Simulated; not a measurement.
### ThRu2 (Fd-3m): phonon-mediated transition temperature

It takes space group Fd-3m (No. 227, cubic). Conventional cell: a = 7.652 Å, b = 7.652 Å, c = 7.652 Å, α = 90.00°, β = 90.00°, γ = 90.00°. Nearest to Th lie 12 Ru at 3.17 Å and 4 Th at 3.31 Å. Nearest to Ru lie 6 Ru at 2.71 Å and 6 Th at 3.17 Å. Farther neighbours are not listed.

```xyz
6
Lattice="0.0000 3.8260 3.8260 3.8260 0.0000 3.8260 3.8260 3.8260 0.0000" Properties=species:S:1:pos:R:3 pbc="T T T"
Th    0.0000    0.0000    0.0000
Th    1.9130    1.9130    1.9130
Ru    4.7825    4.7825    4.7825
Ru    4.7825    2.8695    2.8695
Ru    2.8695    2.8695    4.7825
Ru    2.8695    4.7825    2.8695
```

```yaml
method: DFT PBEsol, scalar-relativistic, plane waves, PAW
program: unnamed code
settings_of_one_run: cutoff 420 eV, 6×6×6 k-mesh, Methfessel-Paxton occupations, smearing width 0.2 eV, 12×12×12 scattering mesh, 2×2×2 q-mesh
cost: 9 runs, 22 min in all on 4 threads of Arm Neoverse V2, shared host (the runs of this entry)
notes: The program’s warnings: phonon interpolation lacks quadrupole term. The resistivity is not converged: the component that moves most changes by 28 % between the two finest meshes at 300 K. No spin–orbit coupling, which matters for Th. The cell is held at the measured volume. By the run’s own test λ is not converged in the fine mesh: it moves by 9 % between the two finest, and by up to 25 % in the other runs. The run’s transport test calls it not converged in the mesh; ρ(300 K) moves by 28 % in the component that moves most. In 2 of the runs shown, the last among them, the self-energy step met imaginary modes and the program fell back to plain Fourier phonons, a sign of a lattice near an instability that the q mesh may not hold. μ* is a typed number, phonons are harmonic, and spin fluctuations are left out; at μ* = 0.13 McMillan’s formula turns 1 % in λ into about 0.67 % in Tc.
meshes: q 2×2×2, k 6×6×6, scattering 12×12×12
coupling_constant_lambda: 2.20
log_mean_phonon_energy_omega_log: 7.75 meV
allen_dynes_tc_at_mu_star_0p1: 17.1 K
allen_dynes_tc_at_mu_star_0p13: 15.6 K
anisotropic_eliashberg_tc_at_mu_star_0p1: 18.1 K
anisotropic_eliashberg_tc_at_mu_star_0p13: 16.4 K
```

In the last run (PBEsol, q 2×2×2, k 6×6×6, scattering 12×12×12), with λ = 2.2 and ħω_log = 7.75 meV, Tc at μ* = 0.13 is 13 K by McMillan's formula, 16 K by Allen and Dynes's and 16 K by the anisotropic Eliashberg equations. Raising μ* from 0.10 to 0.16 lowers the Allen–Dynes value from 17 to 14 K.

[Logs are printed without paths, hosts, clocks, repeated set-up lines and the standing remarks that a program may print on its own settings, such as how far it seeks lower states.]

[Hosts, paths, dates, database ids (printed as entryN), source tags and the programs' standing remarks are cut or masked in the printed files.]
